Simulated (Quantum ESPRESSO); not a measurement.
# Calculated records

### Li2O (Fm-3m): Raman and infrared activity

Symmetry: Fm-3m, No. 225, cubic system. The conventional cell has a = 4.491 Å, b = 4.491 Å, c = 4.491 Å, α = 90.00°, β = 90.00°, γ = 90.00°. Nearest to Li lie 4 O at 1.94 Å. O has 8 Li at 1.94 Å nearest. Farther neighbours and most contacts between anions are not listed.

```
Li O
1.0
    -2.24555    0.00000    2.24555
     0.00000    2.24555    2.24555
    -2.24555    2.24555    0.00000
Li O
2 1
Cartesian
  -3.3683 3.3683 3.3683
  -1.1228 1.1228 1.1228
  0.0000 0.0000 0.0000
```

```
method                                                                 : DFT LDA, scalar-relativistic, plane waves, PseudoDojo norm-conserving pseudopotentials
program                                                                : Quantum ESPRESSO 8.0 development, patched
settings of one run                                                    : cutoff 84 Ry, 8×8×8 k-mesh, fixed occupations, response threshold 1.00e-18, field response on, Raman on, q point (0, 0, 0)
notes                                                                  : These are harmonic frequencies at zero temperature: anharmonic shifts and linewidths and thermal expansion are left out.
space group after relaxation                                           : Fm-3m
volume per atom                                                        : 7.55 Å³
gap on the k-mesh                                                      : 4.98 eV
highest optical zone-centre mode (no LO-TO term)                       : 562.8 cm⁻¹
lowest optical zone-centre mode                                        : 481.0 cm⁻¹
highest mode moved by the LO-TO term                                   : 741.8 cm⁻¹
mean high-frequency dielectric constant                                : 2.90
largest Born charge in size (third of the trace)                       : 1.78 e
mean static dielectric constant                                        : 6.89
imaginary optical modes at the zone centre (no q mesh in this session) : none
```

The largest Raman activity of Li2O (Fm-3m) lies at 563 cm⁻¹ and the strongest infrared line at 481 cm⁻¹ (transverse modes). At the LDA level the optical modes of Li2O (Fm-3m) at the zone centre (no LO-TO term) run from 481 to 563 cm⁻¹.

**SiC (Moissanite 3C): Raman and infrared activity**

Symmetry: F-43m, No. 216, cubic system. Conventional cell: a = 4.326 Å, b = 4.326 Å, c = 4.326 Å, α = 90.00°, β = 90.00°, γ = 90.00°. Si has 4 C at 1.87 Å nearest. Nearest to C lie 4 Si at 1.87 Å. Farther neighbours are not listed.

```
method                                                                 : DFT LDA, scalar-relativistic, plane waves, PseudoDojo norm-conserving pseudopotentials
program                                                                : Quantum ESPRESSO 8.0 development, patched
settings of one run                                                    : cutoff 82 Ry, 12×12×12 k-mesh, fixed occupations, response threshold 1.00e-18, field response on, Raman on, q point (0, 0, 0)
notes                                                                  : These are harmonic frequencies at zero temperature: anharmonic shifts and linewidths and thermal expansion are left out.
space group after relaxation                                           : F-43m
volume per atom                                                        : 10.1 Å³
gap on the k-mesh                                                      : 1.31 eV
highest optical zone-centre mode (no LO-TO term)                       : 798.1 cm⁻¹
highest mode moved by the LO-TO term                                   : 973.9 cm⁻¹
mean high-frequency dielectric constant                                : 6.88
largest Born charge in size (third of the trace)                       : 2.72 e
mean static dielectric constant                                        : 10.2
imaginary optical modes at the zone centre (no q mesh in this session) : none
```

The largest Raman activity of SiC (Moissanite 3C) lies at 798 cm⁻¹ and the strongest infrared line at 798 cm⁻¹ (transverse modes). At the LDA level the optical modes of SiC (Moissanite 3C) at the zone centre (no LO-TO term) lie at 798 cm⁻¹.

Wall times in the study that this comes from, which may hold more runs than are used here (LDA), on shared hosts:

| program | run | formula | atoms | k-mesh | cutoff | hardware | runs | wall time |
| --- | --- | --- | --- | --- | --- | --- | --- | --- |
| Quantum ESPRESSO's pw.x | SCF | SiC | 2 | 8×8×8 | 82 Ry | 4 MPI ranks of Intel Xeon at 2.70GHz | 1 | 3.9 s |
| Quantum ESPRESSO's pw.x | cell relaxation | SiC | 2 | 10×10×10 | 98 Ry | 4 MPI ranks of Intel Xeon at 2.70GHz | 1 | 25 s |
| Quantum ESPRESSO's pw.x | SCF | SiC | 2 | 12×12×12 | 82 Ry | 4 MPI ranks of Intel Xeon at 2.70GHz | 1 | 8.7 s |
| Quantum ESPRESSO's ph.x | phonons by linear response | SiC | 2 | 12×12×12 | 82 Ry | 4 MPI ranks of Intel Xeon at 2.70GHz | 1 | 2.9 min |
| Quantum ESPRESSO's dynmat.x | zone-centre modes, IR and Raman | SiC | 2 | 12×12×12 | 82 Ry | 1 thread of Intel Xeon at 2.70GHz | 3 | 0.67 to 0.71 s each |
| Quantum ESPRESSO's dynmat.x | zone-centre modes, IR and Raman (altered settings) | SiC | 2 | 12×12×12 | 82 Ry | 1 thread of Intel Xeon at 2.70GHz | 1 | 0.63 s |
| Quantum ESPRESSO's pw.x | SCF | Li2O | 3 | 6×6×6 | 84 Ry | 4 MPI ranks of Intel Xeon at 2.70GHz | 1 | 3.5 s |
| Quantum ESPRESSO's pw.x | cell relaxation | Li2O | 3 | 8×8×8 | 101 Ry | 4 MPI ranks of Intel Xeon at 2.70GHz | 1 | 21 s |
| Quantum ESPRESSO's pw.x | SCF | Li2O | 3 | 8×8×8 | 84 Ry | 4 MPI ranks of Intel Xeon at 2.70GHz | 1 | 4.1 s |
| Quantum ESPRESSO's ph.x | phonons by linear response | Li2O | 3 | 8×8×8 | 84 Ry | 4 MPI ranks of Intel Xeon at 2.70GHz | 1 | 1.9 min |
| Quantum ESPRESSO's dynmat.x | zone-centre modes, IR and Raman | Li2O | 3 | 8×8×8 | 84 Ry | 1 thread of Intel Xeon at 2.70GHz | 3 | 0.68 to 0.7 s each |
| Quantum ESPRESSO's dynmat.x | zone-centre modes, IR and Raman (altered settings) | Li2O | 3 | 8×8×8 | 84 Ry | 1 thread of Intel Xeon at 2.70GHz | 1 | 0.67 s |

Each time is that of one step. Some steps read the files of earlier runs, which need not all be listed here.

[Host names and launcher messages were left out of these logs when they were recorded.]

[Logs are printed without paths, hosts, clocks, repeated set-up lines and the standing remarks that a program may print on its own settings, such as how far it seeks lower states.]

[Hosts, paths, dates, database ids (printed as entryN), source tags and the programs' standing remarks are cut or masked in the printed files.]
